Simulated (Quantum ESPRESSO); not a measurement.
# Bands by layer and vacuum level of monolayer GeS, strain -3 %, part 4 of 6

How far below the vacuum do the levels of monolayer GeS, strain -3 % lie, and where along the normal do they sit?

Quantum ESPRESSO 7.5; DFT, PBEsol, plane waves, ultrasoft GBRV pseudopotentials, scalar-relativistic.

So far, gap on the k-mesh (eV): step 3 (relaxing the atoms) 1.24; step 4 (self-consistent run) 1.16.

## 6. Projected DOS and spectra

projwfc.x splits the states by atom and shell, which the spectra need, since each shell has its own cross section.

Contents of projwfc.in:

```
&projwfc
  prefix = 'pes'
  outdir = './tmp'
  filpdos = 'pes'
  ngauss = 0
  degauss = 0.00882
  DeltaE = 0.05
  Emin = -30.19
  Emax = 11.81
/
```

On the command line:

```console
$ OMP_NUM_THREADS=1 mpirun -n 4 projwfc.x -in projwfc.in > projwfc.out
```

Output:

```text
[banner, memory and clock lines left out]
Program PROJWFC v.7.5 starts

          URL

     ./tmp/pes.save/

     IMPORTANT: XC functional enforced from input :
     Exchange-correlation= PBESOL
                           (   1   4  10   8   0   0   0)
     Any further DFT definition will be discarded
     Please, verify this is what you really want

     negative rho (up, down):  5.993E-05 0.000E+00

     Gaussian broadening (read from input): ngauss,degauss=   0    0.008820

     Calling projwave ....
     one sub-group per band group will be used

     linear algebra parallelized on   4 procs

  Problem Sizes
  natomwfc =           26
  nx       =           13
  nbnd     =           28
  nkstot   =           20
  npwx     =         1923
  nkb      =           72

     Atomic states used for projection
     (read from pseudopotential files):

     state #   1: atom   1 (Ge ), wfc  1 (l=2 m= 1)
     state #   2: atom   1 (Ge ), wfc  1 (l=2 m= 2)
     state #   3: atom   1 (Ge ), wfc  1 (l=2 m= 3)
     state #   4: atom   1 (Ge ), wfc  1 (l=2 m= 4)
     state #   5: atom   1 (Ge ), wfc  1 (l=2 m= 5)
     state #   6: atom   1 (Ge ), wfc  2 (l=0 m= 1)
     state #   7: atom   1 (Ge ), wfc  3 (l=1 m= 1)
     state #   8: atom   1 (Ge ), wfc  3 (l=1 m= 2)
     state #   9: atom   1 (Ge ), wfc  3 (l=1 m= 3)
     state #  10: atom   2 (S  ), wfc  1 (l=0 m= 1)
     state #  11: atom   2 (S  ), wfc  2 (l=1 m= 1)
     state #  12: atom   2 (S  ), wfc  2 (l=1 m= 2)
     state #  13: atom   2 (S  ), wfc  2 (l=1 m= 3)
     state #  14: atom   3 (S  ), wfc  1 (l=0 m= 1)
     state #  15: atom   3 (S  ), wfc  2 (l=1 m= 1)
     state #  16: atom   3 (S  ), wfc  2 (l=1 m= 2)
     state #  17: atom   3 (S  ), wfc  2 (l=1 m= 3)
     state #  18: atom   4 (Ge ), wfc  1 (l=2 m= 1)
     state #  19: atom   4 (Ge ), wfc  1 (l=2 m= 2)
     state #  20: atom   4 (Ge ), wfc  1 (l=2 m= 3)
     state #  21: atom   4 (Ge ), wfc  1 (l=2 m= 4)
     state #  22: atom   4 (Ge ), wfc  1 (l=2 m= 5)
     state #  23: atom   4 (Ge ), wfc  2 (l=0 m= 1)
     state #  24: atom   4 (Ge ), wfc  3 (l=1 m= 1)
     state #  25: atom   4 (Ge ), wfc  3 (l=1 m= 2)
     state #  26: atom   4 (Ge ), wfc  3 (l=1 m= 3)

 k =   0.0000000000  0.0000000000  0.0000000000
==== e(   1) =   -25.20290 eV ====
     psi = 0.209*[#   1]+0.209*[#  18]+0.191*[#   4]+0.191*[#  21]+0.099*[#   3]
          +0.099*[#  20]
    |psi|^2 = 1.000
==== e(   2) =   -25.19234 eV ====
     psi = 0.277*[#   4]+0.277*[#  21]+0.147*[#   1]+0.147*[#  18]+0.076*[#   3]
          +0.076*[#  20]
    |psi|^2 = 1.000
==== e(   3) =   -25.18880 eV ====
     psi = 0.427*[#   5]+0.427*[#  22]+0.073*[#   2]+0.073*[#  19]
    |psi|^2 = 1.000
==== e(   4) =   -25.18540 eV ====
     psi = 0.397*[#   5]+0.397*[#  22]+0.103*[#   2]+0.103*[#  19]
    |psi|^2 = 1.000
==== e(   5) =   -25.16528 eV ====
     psi = 0.258*[#   4]+0.258*[#  21]+0.241*[#   1]+0.241*[#  18]
    |psi|^2 = 1.000
==== e(   6) =   -25.15440 eV ====
     psi = 0.316*[#   1]+0.316*[#  18]+0.182*[#   4]+0.182*[#  21]+0.001*[#   3]
          +0.001*[#  20]
    |psi|^2 = 1.000
==== e(   7) =   -25.14665 eV ====
     psi = 0.397*[#   2]+0.397*[#  19]+0.103*[#   5]+0.103*[#  22]
    |psi|^2 = 1.000
==== e(   8) =   -25.14061 eV ====
     psi = 0.427*[#   2]+0.427*[#  19]+0.073*[#   5]+0.073*[#  22]
    |psi|^2 = 1.000
==== e(   9) =   -25.13597 eV ====
     psi = 0.401*[#   3]+0.401*[#  20]+0.050*[#   4]+0.050*[#  21]+0.049*[#   1]
          +0.049*[#  18]
    |psi|^2 = 1.000
==== e(  10) =   -25.12752 eV ====
     psi = 0.423*[#   3]+0.423*[#  20]+0.040*[#   4]+0.040*[#  21]+0.037*[#   1]
          +0.037*[#  18]
    |psi|^2 = 1.000
==== e(  11) =   -15.65281 eV ====
     psi = 0.303*[#  10]+0.303*[#  14]+0.146*[#   6]+0.146*[#  23]+0.039*[#   7]
          +0.039*[#  24]+0.007*[#  11]+0.007*[#  15]+0.003*[#   9]+0.003*[#  26]
          +0.001*[#  13]+0.001*[#  17]
    |psi|^2 = 0.999
==== e(  12) =   -13.68575 eV ====
     psi = 0.394*[#  10]+0.394*[#  14]+0.056*[#   6]+0.056*[#  23]+0.025*[#   7]
          +0.025*[#  24]+0.016*[#   9]+0.016*[#  26]+0.005*[#  11]+0.005*[#  15]
          +0.003*[#  13]+0.003*[#  17]+0.001*[#   1]+0.001*[#  18]
    |psi|^2 = 0.998
==== e(  13) =    -8.47647 eV ====
     psi = 0.314*[#   6]+0.314*[#  23]+0.072*[#  11]+0.072*[#  15]+0.060*[#  10]
          +0.060*[#  14]+0.050*[#  13]+0.050*[#  17]+0.001*[#   7]+0.001*[#  24]

    |psi|^2 = 0.995
==== e(  14) =    -5.95049 eV ====
     psi = 0.271*[#  11]+0.271*[#  15]+0.089*[#  10]+0.089*[#  14]+0.079*[#   7]
          +0.079*[#  24]+0.037*[#   6]+0.037*[#  23]+0.018*[#   9]+0.018*[#  26]

    |psi|^2 = 0.990
==== e(  15) =    -5.39948 eV ====
     psi = 0.258*[#   6]+0.258*[#  23]+0.076*[#  13]+0.076*[#  17]+0.072*[#   7]
          +0.072*[#  24]+0.065*[#  10]+0.065*[#  14]+0.024*[#  11]+0.024*[#  15]
          +0.002*[#   9]+0.002*[#  26]
    |psi|^2 = 0.993
==== e(  16) =    -5.07784 eV ====
     psi = 0.286*[#  13]+0.286*[#  17]+0.139*[#   9]+0.139*[#  26]+0.041*[#  11]
          +0.041*[#  15]+0.016*[#   7]+0.016*[#  24]+0.014*[#   6]+0.014*[#  23]

    |psi|^2 = 0.992
[...]
psi = 0.364*[#  12]+0.364*[#  16]+0.132*[#   8]+0.132*[#  25]
[...]
psi = 0.310*[#  13]+0.310*[#  17]+0.107*[#   9]+0.107*[#  26]+0.046*[#   6]
          +0.046*[#  23]+0.019*[#   7]+0.019*[#  24]+0.016*[#  11]+0.016*[#  15]

[...]
psi = 0.411*[#  12]+0.411*[#  16]+0.085*[#   8]+0.085*[#  25]
[...]
psi = 0.370*[#  11]+0.370*[#  15]+0.084*[#   6]+0.084*[#  23]+0.019*[#   7]
          +0.019*[#  24]+0.018*[#   9]+0.018*[#  26]+0.002*[#  10]+0.002*[#  14]
          +0.002*[#  13]+0.002*[#  17]
[...]
psi = 0.423*[#   7]+0.423*[#  24]+0.026*[#  10]+0.026*[#  14]+0.012*[#   9]
          +0.012*[#  26]+0.008*[#   6]+0.008*[#  23]+0.006*[#  13]+0.006*[#  17]
          +0.006*[#  11]+0.006*[#  15]
[...]
psi = 0.151*[#   9]+0.151*[#  26]+0.070*[#  13]+0.070*[#  17]+0.012*[#   6]
          +0.012*[#  23]+0.008*[#  10]+0.008*[#  14]+0.002*[#  11]+0.002*[#  15]

[...]
psi = 0.283*[#   9]+0.283*[#  26]+0.084*[#  13]+0.084*[#  17]+0.017*[#  10]
          +0.017*[#  14]+0.009*[#   6]+0.009*[#  23]+0.008*[#   7]+0.008*[#  24]

[...]
+0.021*[#  26]+0.002*[#  10]+0.002*[#  14]+0.002*[#  13]+0.002*[#  17]

[...]
psi = 0.393*[#   8]+0.393*[#  25]+0.085*[#  12]+0.085*[#  16]
[...]
+0.006*[#  14]+0.001*[#   9]+0.001*[#  26]
[...]
+0.015*[#  14]+0.003*[#   6]+0.003*[#  23]
[...]
+0.043*[#  18]
[...]
+0.003*[#  26]+0.002*[#   6]+0.002*[#  23]
[...]
k =   0.0000000000 -0.4240522431  0.0000000000
[...]
psi = 0.396*[#   8]+0.396*[#  25]+0.073*[#  12]+0.073*[#  16]
[...]
psi = 0.396*[#   8]+0.396*[#  25]+0.073*[#  12]+0.073*[#  16]
[...]
k =   0.1250000000  0.0000000000  0.0000000000
[...]
+0.101*[#  20]+0.023*[#   5]+0.023*[#  22]
[...]
psi = 0.257*[#   4]+0.257*[#  21]+0.240*[#   1]+0.240*[#  18]
[...]
psi = 0.312*[#   1]+0.312*[#  18]+0.186*[#   4]+0.186*[#  21]
[...]
psi = 0.429*[#   2]+0.429*[#  19]+0.070*[#   5]+0.070*[#  22]
[...]
+0.039*[#  18]+0.001*[#   5]+0.001*[#  22]
[...]
+0.001*[#  16]+0.001*[#   1]+0.001*[#  18]
[...]
+0.011*[#   9]+0.011*[#  26]+0.010*[#  10]+0.010*[#  14]
[...]
+0.013*[#   7]+0.013*[#  24]+0.005*[#  10]+0.005*[#  14]
[...]
+0.003*[#  10]+0.003*[#  14]+0.001*[#   7]+0.001*[#  24]
[...]
psi = 0.001*[#   8]+0.001*[#  25]+0.001*[#   7]+0.001*[#  24]
[...]
+0.003*[#  13]+0.003*[#  17]+0.002*[#   6]+0.002*[#  23]
[...]
k =   0.1250000000  0.1413507477  0.0000000000
[...]
+0.002*[#  19]+0.001*[#   3]+0.001*[#  20]
[...]
+0.003*[#  18]+0.002*[#   3]+0.002*[#  20]
[...]
+0.003*[#  18]+0.001*[#   3]+0.001*[#  20]
[...]
+0.049*[#  18]+0.002*[#   2]+0.002*[#  19]
[...]
+0.005*[#   9]+0.005*[#  26]+0.004*[#   7]+0.004*[#  24]
[...]
+0.016*[#   7]+0.016*[#  24]+0.014*[#  12]+0.014*[#  16]
[...]
+0.015*[#  10]+0.015*[#  14]+0.002*[#   7]+0.002*[#  24]
[...]
+0.006*[#  10]+0.006*[#  14]+0.006*[#  11]+0.006*[#  15]
[...]
+0.004*[#  13]+0.004*[#  17]+0.004*[#   8]+0.004*[#  25]
[...]
k =   0.1250000000  0.2827014954  0.0000000000
[...]
+0.005*[#  19]+0.001*[#   3]+0.001*[#  20]
[...]
+0.008*[#  18]+0.004*[#   3]+0.004*[#  20]
[...]
+0.008*[#  18]+0.004*[#   3]+0.004*[#  20]
[...]
+0.047*[#  18]+0.006*[#   2]+0.006*[#  19]
[...]
+0.042*[#  18]+0.006*[#   2]+0.006*[#  19]
[...]
+0.005*[#   8]+0.005*[#  25]+0.001*[#  11]+0.001*[#  15]
[...]
+0.017*[#   6]+0.017*[#  23]+0.011*[#  10]+0.011*[#  14]
[...]
+0.012*[#   6]+0.012*[#  23]+0.004*[#   7]+0.004*[#  24]
[...]
+0.004*[#   6]+0.004*[#  23]+0.002*[#   7]+0.002*[#  24]
[...]
psi = 0.007*[#  11]+0.007*[#  15]+0.004*[#   7]+0.004*[#  24]
[...]
+0.003*[#  26]+0.002*[#   6]+0.002*[#  23]
[...]
k =   0.1250000000 -0.4240522431  0.0000000000
[...]
+0.005*[#   8]+0.005*[#  25]+0.004*[#  11]+0.004*[#  15]
[...]
+0.005*[#   8]+0.005*[#  25]+0.004*[#  11]+0.004*[#  15]
[...]
k =   0.2500000000  0.0000000000  0.0000000000
[...]
k =   0.2500000000  0.1413507477  0.0000000000
[...]
k =   0.2500000000  0.2827014954  0.0000000000
[...]
k =   0.2500000000 -0.4240522431  0.0000000000
[...]
k =   0.3750000000  0.0000000000  0.0000000000
[...]
+0.011*[#   6]+0.011*[#  23]
[...]
psi = 0.002*[#   8]+0.002*[#  25]+0.002*[#  11]+0.002*[#  15]
[...]
k =   0.3750000000  0.1413507477  0.0000000000
[...]
+0.001*[#  11]+0.001*[#  15]
[...]
k =   0.3750000000  0.2827014954  0.0000000000
[...]
k =   0.3750000000 -0.4240522431  0.0000000000
[...]
+0.049*[#  18]+0.014*[#   2]+0.014*[#  19]
[...]
+0.001*[#  16]
[...]
+0.001*[#  16]
[...]
+0.001*[#  14]
[...]
+0.001*[#  14]
[...]
+0.003*[#  23]
[...]
+0.003*[#  23]
[...]
k =  -0.5000000000  0.0000000000  0.0000000000
[...]
+0.006*[#  19]+0.002*[#   3]+0.002*[#  20]
[...]
+0.006*[#  19]+0.002*[#   3]+0.002*[#  20]
[...]
+0.015*[#  18]+0.003*[#   3]+0.003*[#  20]
[...]
+0.015*[#  18]+0.003*[#   3]+0.003*[#  20]
[...]
+0.060*[#  18]+0.001*[#   5]+0.001*[#  22]
[...]
+0.060*[#  18]+0.001*[#   5]+0.001*[#  22]
[...]
+0.003*[#  11]+0.003*[#  15]
[...]
+0.003*[#  11]+0.003*[#  15]
[...]
+0.004*[#   8]+0.003*[#  13]+0.003*[#  17]+0.004*[#  25]
[...]
+0.004*[#   8]+0.003*[#  13]+0.003*[#  17]+0.004*[#  25]
[...]
+0.010*[#   9]+0.010*[#  26]+0.006*[#  10]+0.006*[#  14]
[...]
+0.010*[#   9]+0.010*[#  26]+0.006*[#  10]+0.006*[#  14]
[...]
+0.009*[#  12]+0.009*[#  16]+0.005*[#   8]+0.005*[#  25]
[...]
+0.009*[#  12]+0.009*[#  16]+0.005*[#   8]+0.005*[#  25]
[...]
+0.007*[#  17]
    |psi|^2 = 0.974
==== e(  20) =    -1.98260 eV ====
     psi = 0.150*[#   6]+0.150*[#  23]+0.116*[#  12]+0.116*[#  16]+0.094*[#   7]
          +0.094*[#  24]+0.058*[#   9]+0.058*[#  26]+0.028*[#  11]+0.028*[#  15]
          +0.023*[#   8]+0.023*[#  25]+0.011*[#  10]+0.011*[#  14]+0.007*[#  13]
          +0.007*[#  17]
    |psi|^2 = 0.974
==== e(  21) =     0.69441 eV ====
     psi = 0.287*[#   8]+0.287*[#  25]+0.071*[#  10]+0.071*[#  14]+0.050*[#  12]
          +0.050*[#  16]+0.042*[#  13]+0.042*[#  17]+0.015*[#   6]+0.015*[#  23]
          +0.009*[#   9]+0.009*[#  26]
    |psi|^2 = 0.950
==== e(  22) =     0.69441 eV ====
     psi = 0.287*[#   8]+0.287*[#  25]+0.071*[#  10]+0.071*[#  14]+0.050*[#  12]
          +0.050*[#  16]+0.042*[#  13]+0.042*[#  17]+0.015*[#   6]+0.015*[#  23]
          +0.009*[#   9]+0.009*[#  26]
    |psi|^2 = 0.950
==== e(  23) =     1.40224 eV ====
     psi = 0.323*[#   9]+0.323*[#  26]+0.083*[#  12]+0.083*[#  16]+0.022*[#  13]
          +0.022*[#  17]+0.016*[#   6]+0.016*[#  23]+0.004*[#   7]+0.004*[#  24]
          +0.002*[#  11]+0.002*[#  15]
    |psi|^2 = 0.899
==== e(  24) =     1.40224 eV ====
     psi = 0.323*[#   9]+0.323*[#  26]+0.083*[#  12]+0.083*[#  16]+0.022*[#  13]
          +0.022*[#  17]+0.016*[#   6]+0.016*[#  23]+0.004*[#   7]+0.004*[#  24]
          +0.002*[#  11]+0.002*[#  15]
    |psi|^2 = 0.899
==== e(  25) =     2.65538 eV ====
     psi = 0.282*[#   7]+0.282*[#  24]+0.114*[#  11]+0.114*[#  15]+0.016*[#   6]
          +0.016*[#  23]+0.015*[#   9]+0.015*[#  26]+0.009*[#  13]+0.009*[#  17]
          +0.008*[#  10]+0.008*[#  14]+0.007*[#   8]+0.007*[#  25]
    |psi|^2 = 0.904
==== e(  26) =     2.65538 eV ====
     psi = 0.282*[#   7]+0.282*[#  24]+0.114*[#  11]+0.114*[#  15]+0.016*[#   6]
          +0.016*[#  23]+0.015*[#   9]+0.015*[#  26]+0.009*[#  13]+0.009*[#  17]
          +0.008*[#  10]+0.008*[#  14]+0.007*[#   8]+0.007*[#  25]
    |psi|^2 = 0.904
==== e(  27) =     5.92353 eV ====
     psi = 0.008*[#   8]+0.008*[#  25]+0.003*[#   6]+0.003*[#  23]+0.003*[#   7]
          +0.003*[#  11]+0.003*[#  15]+0.003*[#  24]
```

Wall time 1.7 s (4 MPI ranks of AMD EPYC 9R14 (Zen 4), shared host); 6 s of CPU time.

Numbers from this step:

```
gap from the DOS mesh                          : 1.163 eV
share of occupied states in no projected shell : 0.0043 of the occupied states in the window
```

The DOS has structure finer than the step of the table below, so its rows give means over 2 eV, whole bins alone (the curve runs from -24.7 to 4.88 eV). Peaks (eV: height): total -24.3: 83.5; S 3p -4.3: 2.24, -3.9: 2.36, -3.0: 2.57, -2.4: 2.5; Ge 4p 1.7: 1.44, 2.3: 2.18, 3.4: 3.36, 4.4: 2.48; Ge 4s -8.3: 2.51, -7.5: 0.909, -1.7: 0.695, -1.2: 0.698; S 3s -14.1: 0.996, -13.6: 1.21, -12.8: 3.4.

DOS against E, zero at the valence-band maximum; means over each step; values in states/eV/cell:

```tsv
E (eV)	total	S 3p	Ge 4p	Ge 4s	S 3s	Ge 3d
-18	0	0	0	0	0	0
-16	0.00148	2.6e-5	1.3e-4	4.3e-4	9.0e-4	0
-14	1.09	0.0338	0.193	0.163	0.698	0.00108
-12	0.908	0.00995	0.132	0.0453	0.718	0.00200
-10	4.0e-4	1.5e-4	4.7e-6	2.4e-4	0	0
-8	1.69	0.560	0.0670	0.907	0.144	5.3e-4
-6	0.642	0.293	0.133	0.136	0.0737	2.5e-4
-4	2.35	1.49	0.675	0.118	0.0434	0.00136
-2	2.42	1.55	0.548	0.263	0.0304	0.00108
0	0.904	0.481	0.208	0.185	0.0133	2.3e-4
2	1.91	0.304	1.27	0.0582	0.142	2.0e-4
```

Sums over each group's atoms; a table of it gives point samples, which can step over narrow peaks. The DOS of the group by E, zero at the valence-band maximum; 7 of 10 lines; values in states/eV:

```tsv
E (eV)	layer 1: S 3p	layer 2: S 3p	layer 1: Ge 4p	layer 2: Ge 4p	layer 1: Ge 4s	layer 2: Ge 4s	layer 1: S 3s
-24	1.8e-4	1.8e-4	3.5e-5	3.5e-5	2.6e-6	2.6e-6	9.6e-5
-22	0	0	0	0	0	0	0
-20	0	0	0	0	0	0	0
-18	0	0	0	0	0	0	0
-16	0	0	0	0	0	0	0
-14	0.0182	0.0182	0.0901	0.0901	0.0835	0.0835	0.284
-12	0	0	0	0	0	0	0
-10	0	0	0	0	0	0	0
-8	0.327	0.327	0.0557	0.0557	0.571	0.571	0.0776
-6	0.108	0.108	0.0261	0.0261	0.113	0.113	0.0632
-4	1.02	1.02	0.448	0.448	0.0550	0.0550	0.0263
-2	0.461	0.461	0.169	0.169	0.0934	0.0934	0.00352
0	0.0765	0.0765	0.0151	0.0151	0.0287	0.0287	0.00204
2	0.132	0.132	0.622	0.622	0.0303	0.0303	0.0733
4	0.225	0.225	0.516	0.516	0.0201	0.0201	0.0236
```

Simulated valence spectra by photon energy, shown to 13 eV, since a deeper line would dwarf them at some energies; the 100 % can be that line's tail at the edge; this run's widths, added to any smearing of the DOS itself: Gaussian 0.3 eV, Lorentzian 0.05 eV. Intensity against binding energy, zero at the valence-band maximum; values in % of the maximum within 13 eV:

```tsv
binding energy (eV)	21.2 eV	60 eV	1486.7 eV	5414.7 eV	8047.8 eV
-1.0	0.355	0.216	0.154	0.133	0.139
-0.5	0.751	0.457	0.318	0.292	0.311
0.0	9.22	5.89	3.89	3.87	4.20
0.5	56.2	33.0	23.5	22.8	24.4
1.0	51.2	29.7	23.6	23.7	25.5
1.5	51.6	28.8	22.8	22.4	24.0
2.0	49.8	27.1	15.4	12.0	12.2
2.5	94.5	50.9	20.6	9.29	7.87
3.0	94.0	49.1	23.0	12.2	10.8
3.5	71.9	35.6	18.5	10.2	9.06
4.0	98.9	49.0	26.1	15.0	13.6
4.5	57.8	29.9	19.4	14.8	14.8
5.0	42.9	21.8	13.8	9.76	9.42
5.5	24.3	13.3	9.18	7.28	7.25
6.0	8.97	10.8	10.0	11.8	12.9
6.5	6.82	10.5	10.1	12.5	13.8
7.0	3.25	4.42	4.32	5.40	6.00
7.5	21.9	30.6	30.4	39.0	43.5
8.0	28.0	36.1	38.9	53.0	60.2
8.5	35.7	44.4	47.1	65.2	74.5
9.0	2.75	3.28	3.44	4.75	5.43
9.5	0.332	0.445	0.462	0.556	0.619
10.0	0.184	0.295	0.305	0.331	0.359
10.5	0.127	0.270	0.281	0.281	0.297
11.0	0.0958	0.315	0.328	0.315	0.324
11.5	-	0.483	0.498	0.476	0.482
12.0	-	1.30	1.32	1.28	1.28
12.5	-	49.2	48.9	48.3	48.0
```

Maxima picked by a test of local sharpness, so broad peaks and shoulders can be missing; peaks within 0.45 eV of a curve's cut are left out. Valence peaks, by row, the first 40 of 61 rows:

```tsv
photon energy (eV)	binding energy (eV)	height (% of the maximum within 13 eV)	main shell	its share (%)
21.2	8.297	44.63	S 3p	92.64
21.2	7.447	22.73	S 3p	91.86
21.2	6.147	10.83	S 3p	86.76
21.2	4.797	47.2	S 3p	72.57
21.2	3.947	100	S 3p	76.59
21.2	2.897	98.79	S 3p	82.42
21.2	2.497	94.86	S 3p	87.23
21.2	1.747	68.44	S 3p	75.53
21.2	1.247	60.57	S 3p	70.37
21.2	0.6971	69.43	S 3p	75.12
60	14.15	27.74	S 3s	85.13
60	13.6	36.52	S 3s	88.95
60	12.8	100	S 3s	95.48
60	8.297	56.6	Ge 4s	44.44
60	7.447	31.57	S 3p	38.72
60	6.147	14.18	S 3p	38.8
60	3.947	49.56	S 3p	90.47
60	2.897	51.79	S 3p	92.03
60	2.447	51.28	S 3p	94.75
60	1.747	37.34	S 3p	81.05
60	1.247	34.56	S 3p	72.19
60	0.6971	39.93	S 3p	76.47
1487	14.15	29.79	S 3s	74.14
1487	13.6	38.27	S 3s	79.37
1487	12.8	100	S 3s	89.3
1487	8.297	60.4	Ge 4s	75.96
1487	7.447	31.11	Ge 4s	59.53
1487	6.147	13.3	Ge 4s	48.86
1487	5.247	14.8	S 3p	29.55
1487	4.247	26.19	S 3p	41.67
1487	3.947	26.33	S 3p	46.26
1487	2.947	24.11	S 3p	53.33
1487	1.697	25.93	Ge 4s	41.65
1487	1.247	28.67	Ge 4s	47.12
1487	0.6971	29.56	Ge 4s	44.35
5415	14.6	24.25	S 3s	64.42
5415	14.2	31.77	S 3s	68.91
5415	13.6	39.38	S 3s	76.66
5415	12.8	100	S 3s	88.75
5415	8.297	83.27	Ge 4s	89.36
```

(Continued in part 5 of 6.)

[Logs are printed without paths, hosts, clocks, repeated set-up lines and the standing remarks that a program may print on its own settings, such as how far it seeks lower states.]

[Hosts, paths, dates, database ids (printed as entryN), source tags and the programs' standing remarks are cut or masked in the printed files.]

[Maps of the electrostatic potential energy from the unnamed code leave out the sawtooth potential of an applied field or a dipole correction, so their vacuum need not be flat; work functions include it.]
